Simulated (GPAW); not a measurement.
**O K ELNES/XANES of AlHO2 (delta-AlOOH, Pmn2_1) from DFT**

Aim: the dependence of the O K near-edge features of AlHO2 (delta-AlOOH, Pmn2_1) on volume.

Calculated with GPAW 26.7.0; X-ray absorption from dipole matrix elements to empty bands, plane-wave PAW LDA.

**1. The structure**

It takes space group Pmn2_1 (No. 31, orthorhombic). Conventional cell: a = 2.832 Å, b = 4.224 Å, c = 4.712 Å, α = 90.00°, β = 90.00°, γ = 90.00°. Nearest to Al lie 6 O at 1.86 to 2.03 Å. O has 1 H at 1.05 Å and 3 Al at 1.96 to 2.03 Å nearest. Nearest to O lie 1 H at 1.50 Å and 3 Al at 1.86 to 1.88 Å. H has 1 O at 1.05 Å nearest. Farther neighbours and most contacts between anions are not listed.

As a file:

```cif
data_structure
_symmetry_space_group_name_H-M 'P 1'
_symmetry_Int_Tables_number 1
_cell_length_a 2.8320
_cell_length_b 4.2242
_cell_length_c 4.7125
_cell_angle_alpha 90.000
_cell_angle_beta 90.000
_cell_angle_gamma 90.000
_cell_volume 56.38
loop_
_atom_site_label
_atom_site_type_symbol
_atom_site_fract_x
_atom_site_fract_y
_atom_site_fract_z
_atom_site_occupancy
Al1 Al 0.50000 0.27490 0.50000 1
Al2 Al 0.00000 0.72510 0.00000 1
O3 O 0.50000 0.99920 0.85300 1
O4 O 0.00000 0.00080 0.35300 1
O5 O 0.50000 0.49870 0.15600 1
O6 O 0.00000 0.50130 0.65600 1
H7 H 0.50000 0.19980 0.98340 1
H8 H 0.00000 0.80020 0.48340 1
```

**2. The field without a hole**

The ground state comes first: it tells whether the system has a gap, which decides how the excited electron is treated.

The input, scf.py:

```python
import numpy as np
from ase import Atoms
from ase.parallel import parprint, paropen
from gpaw import GPAW, PW, FermiDirac, Mixer, MixerDif, setup_paths
from gpaw.test import gen
setup_paths.insert(0, '.')
gen('O', name='nch1s', xcname='LDA', corehole=(1, 0, 0), write_xml=True)
from gpaw.mpi import world
world.barrier()

atoms = Atoms('Al2O4H2',
    cell=[[2.83203, 0, 0],
     [0, 4.22417, 0],
     [0, 0, 4.71247]],
    scaled_positions=[[0.5, 0.2749, 0.5],
     [0, 0.7251, 0],
     [0.5, 0.9992, 0.853],
     [0, 0.0008, 0.353],
     [0.5, 0.4987, 0.156],
     [0, 0.5013, 0.656],
     [0.5, 0.1998, 0.9834],
     [0, 0.8002, 0.4834]],
    pbc=True)
atoms.calc = calc = GPAW(legacy_gpaw=True, mode=PW(500), xc='LDA', setups={2: 'nch1s'},
    kpts={'size': (9, 6, 5), 'gamma': True}, occupations=FermiDirac(0.05),
    charge=0, mixer=Mixer(0.1, 5, 50), maxiter=150,
    convergence={'density': 0.0001}, txt='scf.txt')
energy = atoms.get_potential_energy() + calc.get_reference_energy()
ef = calc.get_fermi_level()
out = dict(energy=energy, fermi=ef, forces=atoms.get_forces().tolist())
parprint(f'all-electron energy {energy:.4f} eV, Fermi level {ef:.4f} eV')
ev = np.array([[calc.get_eigenvalues(k, s) for k in range(len(calc.get_ibz_k_points()))] for s in range(calc.get_number_of_spins())])
out['homo'], out['lumo'], out['counts'] = ev[ev < ef].max(), ev[ev > ef].min(), sorted(set((ev < ef).sum((0, 2)).tolist()))
out['filled'] = (ev[:, 0] < ef).sum(1).tolist()
import json
with paropen('out.json', 'w') as f:
    json.dump(out, f)
```

Run with:

```
$ OMP_NUM_THREADS=1 mpirun -n 2 gpaw python scf.py
```

Numbers of over 12 decimals in the logs are rounded to 6 here.

Output:

```text
Input parameters:
  convergence: {density: 0.0001}
  kpts: {gamma: True,
         size: (9, 6, 5)}
  maxiter: 150
  mixer: {backend: pulay,
          beta: 0.1,
          method: separate,
          nmaxold: 5,
          weight: 50}
  mode: {ecut: 500.0,
         name: pw}
  occupations: {fixmagmom: False,
                name: fermi-dirac,
                width: 0.05}
  setups: {2: nch1s}

Initialize ...

[... PAW data sets ...]

Reference energy: -21292.732805  # eV

Spin-paired calculation

[... convergence settings ...]
Symmetries present (total): 2
  [... symmetry matrices ...]

270 k-points: 9 x 6 x 5 Monkhorst-Pack grid + [0.000000,1/12,0.000000]
80 k-points in the irreducible part of the Brillouin zone
       k-points in crystal coordinates                weights
   0:     0.00000000    0.00000000    0.00000000          1/270
   1:     0.00000000    0.00000000    0.20000000          2/270
   2:     0.00000000    0.00000000    0.40000000          2/270
   3:     0.00000000    0.16666667   -0.40000000          2/270
   4:     0.00000000    0.16666667   -0.20000000          2/270
   5:     0.00000000    0.16666667    0.00000000          2/270
   6:     0.00000000    0.16666667    0.20000000          2/270
   7:     0.00000000    0.16666667    0.40000000          2/270
   8:     0.00000000    0.33333333   -0.40000000          2/270
   9:     0.00000000    0.33333333   -0.20000000          2/270
          ...
  79:     0.44444444    0.50000000    0.40000000          4/270

Wave functions: Plane wave expansion
  Cutoff energy: 500.000 eV
  Number of coefficients (min, max): 1411, 1446
  Pulay-stress correction: 0.000000 eV/Ang^3 (de/decut=0.000000)
  Using FFTW library
  Wavefunction extrapolation:
    Improved wavefunction reuse through dual PAW basis

Occupation numbers: Fermi-Dirac:
  width: 0.0500  # eV

Eigensolver
   Davidson(niter=2)

Densities:
  Coarse grid: 15*24*25 grid
  Fine grid: 30*48*50 grid
  Total Charge: 0.000000

Density mixing:
  Method: separate
  Backend: pulay
  Linear mixing parameter: 0.1
  old densities: 5
  Width of damping distribution: 1.1
  Damping of long wavelength oscillations: 50

[... Hamiltonian set-up ...]
Number of atoms: 8
Number of atomic orbitals: 26
Number of bands in calculation: 24
Number of valence electrons: 32
Bands to converge: occupied

... initialized

Initializing position-dependent things.

Density initialized from atomic densities
Creating initial wave functions:
  24 bands from LCAO basis set

Positions:
   0 Al     1.416015    1.161224    2.356235    ( 0.0000,  0.0000,  0.0000)
   1 Al     0.000000    3.062946    0.000000    ( 0.0000,  0.0000,  0.0000)
   2 O      1.416015    4.220791    4.019737    ( 0.0000,  0.0000,  0.0000)
   3 O      0.000000    0.003379    1.663502    ( 0.0000,  0.0000,  0.0000)
   4 O      1.416015    2.106594    0.735145    ( 0.0000,  0.0000,  0.0000)
   5 O      0.000000    2.117576    3.091380    ( 0.0000,  0.0000,  0.0000)
   6 H      1.416015    0.843989    4.634243    ( 0.0000,  0.0000,  0.0000)
   7 H      0.000000    3.380181    2.278008    ( 0.0000,  0.0000,  0.0000)

Unit cell:
           periodic     x           y           z      points  spacing
  1. axis:    yes    2.832030    0.000000    0.000000    15     0.1888
  2. axis:    yes    0.000000    4.224170    0.000000    24     0.1760
  3. axis:    yes    0.000000    0.000000    4.712470    25     0.1885

  Lengths:   2.832030   4.224170   4.712470
  Angles:   90.000000  90.000000  90.000000

Effective grid spacing dv^(1/3) = 0.1843

iter:   1   -60.902504
iter:   2   -59.010684   -1.49  -0.78
iter:   3   -56.798795   -1.14  -0.88
iter:   4   -56.847391   -1.82  -1.23
iter:   5   -56.740668   -2.15  -1.59
iter:   6   -56.737182   -3.62  -2.39
iter:   7   -56.737027c  -5.06  -2.65
iter:   8   -56.737827c  -3.96  -2.72
iter:   9   -56.736522c  -4.25  -2.78
iter:  10   -56.736532c  -5.27  -3.62
iter:  11   -56.736512c  -6.02  -3.56
iter:  12   -56.736510c  -7.07  -3.87
iter:  13   -56.736508c  -7.00  -3.97
iter:  14   -56.736508c  -8.11c -4.08c

Converged after 14 iterations.

Dipole moment: (-0.000000, -0.000000, 1.128190) |e|*Ang

Energy contributions relative to reference atoms: (reference = -21292.732805)

Kinetic:        +46.822089
Potential:      -42.018085
External:        +0.000000
XC:             -61.648952
Entropy (-ST):   -0.000000
Local:           +0.108439
SIC:             +0.000000
--------------------------
Free energy:    -56.736508
Extrapolated:   -56.736508

Showing only first 2 kpts
 Kpt  Band  Eigenvalues  Occupancy
  0    14      4.88432    2.00000
  0    15      5.11227    2.00000
  0    16     11.02606    0.00000
  0    17     14.00438    0.00000

  1    14      4.53798    2.00000
  1    15      4.76332    2.00000
  1    16     11.65523    0.00000
  1    17     14.24071    0.00000

Fermi level: 6.36292

Gap: 5.914 eV
Transition (v -> c):
  (s=0, k=0, n=15, [0.00, 0.00, 0.00]) -> (s=0, k=0, n=16, [0.00, 0.00, 0.00])
No difference between direct/indirect transitions

Forces in eV/Ang:
  0 Al    0.00000   -0.22530   -0.10886
  1 Al    0.00000    0.22520   -0.10843
  2 O     0.00000   -0.00911   -0.04826
  3 O     0.00000    0.00912   -0.03305
  4 O     0.00000   -0.21256    0.01583
  5 O     0.00000    0.21262    0.00546
  6 H     0.00000    0.13240    0.13679
  7 H     0.00000   -0.13235    0.13625
Scalar-relativistic atomic LDA calculation for O (Oxygen, Z=8)
Core hole in 1s state (1s occupation: 2.0)
300 radial gridpoints.
|------------------------------------------------|
|------------------------------------------------|
[... the atom generator's iteration count ...]

Energy contributions:
-------------------------
Kinetic:      +74.266897
XC:            -7.772280
Potential:   -141.018865
-------------------------
Total:        -74.524248

state      eigenvalue         ekin         rmax
-----------------------------------------------
1s^2.0 :   -18.772897    28.821965        0.130
2s^2.0 :    -0.872866     3.204810        0.874
2p^4.0 :    -0.337925     2.553337        0.813
-----------------------------------------------
(units: Bohr and Hartree)

Generating PAW setup
Kinetic energy of the core from tauc = 57.689706
Cutoffs:
rc(s)=1.300
rc(p)=1.130
rc(d)=1.170
rc(vbar)=1.300
rc(comp)=1.260
rc(nct)=1.300

Kinetic energy of the core states: 57.643930
Charge: 0.0
Core electrons: 2.0
Valence electrons: 6.0
Pseudo-core charge: 0.000776
Shape function alpha=6.299
Pseudo-electron charge 5.666261
state    eigenvalue         norm
--------------------------------
2s(2) :    -0.872866     1.079797
*s    :     0.127134
2p(4) :    -0.337925     0.876472
*p    :     0.662075
*d    :     0.000000
--------------------------------

Diagonalizing with gridspacing h=0.050

state   all-electron     PAW
-------------------------------
2s:      -0.872866    -0.873954
2p:      -0.337925    -0.341740
*d:                    0.050276
*f:                    0.077289
-------------------------------
all-electron energy -21349.4693 eV, Fermi level 6.3629 eV
```

The job ended after 23 s (2 MPI ranks of Arm Neoverse V2, shared host; peak memory 0.22 GiB).

The mesh shows a gap of 5.91 eV, so the hole is first treated in a charged cell, without the excited electron.

**3. Reference energy of the supercell**

The photon energy needs a difference of total energies, so the cell and mesh of the coming hole run are first run without a hole.

scf.py, as its differences from that of step 2:

```diff
@@ -10,17 +10,25 @@
 
-atoms = Atoms('Al2O4H2',
-    cell=[[2.83203, 0, 0],
-     [0, 4.22417, 0],
-     [0, 0, 4.71247]],
-    scaled_positions=[[0.5, 0.2749, 0.5],
-     [0, 0.7251, 0],
-     [0.5, 0.9992, 0.853],
-     [0, 0.0008, 0.353],
-     [0.5, 0.4987, 0.156],
-     [0, 0.5013, 0.656],
-     [0.5, 0.1998, 0.9834],
-     [0, 0.8002, 0.4834]],
+atoms = Atoms('Al4O8H4',
+    cell=[[-2.83203, 4.22417, 0],
+     [-2.83203, -4.22417, 0],
+     [2.83203, 0, 4.71247]],
+    scaled_positions=[[0.13745, 0.86255, 0.5],
+     [0.63745, 0.36255, 0.5],
+     [0.36255, 0.63745, 0],
+     [0.86255, 0.13745, 0],
+     [0.6761, 0.6769, 0.853],
+     [0.1761, 0.1769, 0.853],
+     [0.1769, 0.1761, 0.353],
+     [0.6769, 0.6761, 0.353],
+     [0.07735, 0.57865, 0.156],
+     [0.57735, 0.07865, 0.156],
+     [0.57865, 0.07735, 0.656],
+     [0.07865, 0.57735, 0.656],
+     [0.3416, 0.1418, 0.9834],
+     [0.8416, 0.6418, 0.9834],
+     [0.6418, 0.8416, 0.4834],
+     [0.1418, 0.3416, 0.4834]],
     pbc=True)
-atoms.calc = calc = GPAW(legacy_gpaw=True, mode=PW(500), xc='LDA', setups={2: 'nch1s'},
-    kpts={'size': (9, 6, 5), 'gamma': True}, occupations=FermiDirac(0.05),
+atoms.calc = calc = GPAW(legacy_gpaw=True, mode=PW(500), xc='LDA', setups={4: 'nch1s'},
+    kpts={'size': (4, 4, 4), 'gamma': True}, occupations=FermiDirac(0.02),
     charge=0, mixer=Mixer(0.1, 5, 50), maxiter=150,
```

Output:

```text
Input parameters:
  convergence: {density: 0.0001}
  kpts: {gamma: True,
         size: (4, 4, 4)}
  maxiter: 150
  mixer: {backend: pulay,
          beta: 0.1,
          method: separate,
          nmaxold: 5,
          weight: 50}
  mode: {ecut: 500.0,
         name: pw}
  occupations: {fixmagmom: False,
                name: fermi-dirac,
                width: 0.02}
  setups: {4: nch1s}

Initialize ...

[...]
--------------------------------
2s(2) :    -0.872866     1.079797
*s    :     0.127134
2p(4) :    -0.337925     0.876472
*p    :     0.662075
*d    :     0.000000
--------------------------------

Diagonalizing with gridspacing h=0.050

state   all-electron     PAW
-------------------------------
2s:      -0.872866    -0.873954
2p:      -0.337925    -0.341740
*d:                    0.050276
*f:                    0.077289
-------------------------------
all-electron energy -42698.9330 eV, Fermi level 6.3130 eV
[key lines of the parts left out:]
Converged after 16 iterations.
Dipole moment: (14.645105, -0.000001, 2.256031) |e|*Ang
Free energy:   -113.467416
Fermi level: 6.31298
```

The job ended after 62 s (2 MPI ranks; peak memory 0.3 GiB; 2.1 min of CPU time).

Reference energy: -42698.933 eV with the cores included.

[end of part 1 of 4]

[Banner, clock and machine lines of the logs are left out without a mark of their own.]

[Logs are printed without paths, hosts, clocks, repeated set-up lines and the standing remarks that a program may print on its own settings, such as how far it seeks lower states.]

[Hosts, paths, dates, database ids (printed as entryN), source tags and the programs' standing remarks are cut or masked in the printed files.]

[Lists of maxima count a maximum above −3 eV only where it reaches 4 % of the highest in the window and stands out from its surroundings by 2 % of it (1.5 % where it reaches 55 %); shoulders and weaker maxima are passed over, and of the rest the first, up to two pre-edge ones and the few strongest are named.]
